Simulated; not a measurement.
## LiF (Griceite, Fm-3m): free strain along [-110] against strain, fitted and tested on a withheld row

System: LiF (Griceite, Fm-3m), 1 Li and 1 F in the cell. From the study “LiF (Griceite, Fm-3m): modes against uniaxial strain along [110]”.

Method: DFT PBE, scalar-relativistic, plane waves, PAW; PAW set soft_1. Settings shared by all rows: cutoff 420 eV. Only the zone centre was solved, so an instability at another wavevector cannot show here.

Stress is positive in compression; energies are extrapolated to zero smearing, and E0 is that at rest; the edges not held and the atoms are relaxed in each cell.

Results; the value marked ? is withheld:

```
strain (%)  free strain along [-110] (%)
        -4                             ?
        -3                       -0.0041
        -2                       -0.0164
        -1                       -0.0137
         0                        0.0000
         1                        0.0306
         2                        0.0747
         3                        0.1320
         4                        0.2018
```

Fit the rows given and predict the free strain along [-110] at strain = -4 %.

**Law.** A free edge answers a strain in proportion at first, so a cubic holds the ratio and its change. In symbols, y = c0 + c1 x + c2 x² + c3 x³, both in %, with free strain along [-110] in %.

**Fit.** Least squares on 8 rows gives c0 = 0.0010996, c1 = 0.02283, c2 = 0.0069684 and c3 = -2.8535e-5.

```
strain (%)  computed       fit  computed − fit
        -3   -0.0041  -0.00390        -0.00020
        -2   -0.0164  -0.01646         0.00006
        -1   -0.0137  -0.01473         0.00103
         0    0.0000   0.00110        -0.00110
         1    0.0306   0.03087        -0.00027
         2    0.0747   0.07440         0.00030
         3    0.1320   0.13153         0.00047
         4    0.2018   0.20209        -0.00029
```

At zero strain the ratio is −c1 = -0.0228, the Poisson ratio for this pair of directions.

**Prediction.** At strain = -4 % the law predicts 0.02310 %. The computed value is 0.0236 %, 0.00050 above the prediction. The row lies beyond the fitted rows, so this is an extrapolation. The miss is about equal to the rms residual of the fit, 0.00059.

Wall times in the study that this comes from, which may hold more runs than are used here (PBE, LiF, 2 atoms, cutoff 420 eV), all on 4 threads of Intel Xeon at 2.70GHz, shared host:

| run | k-mesh | runs | wall time |
| --- | --- | --- | --- |
| cell relaxation | 10×10×10 | 1 | 2.3 s |
| cell relaxation | 12×12×12 | 9 | 1.7 to 8.1 s each |
| DFPT phonons | 12×12×12 | 9 | 4.4 to 9 s each |

[Logs are printed without paths, hosts, clocks, repeated set-up lines and the standing remarks that a program may print on its own settings, such as how far it seeks lower states.]

[Hosts, paths, dates, database ids (printed as entryN), source tags and the programs' standing remarks are cut or masked in the printed files.]
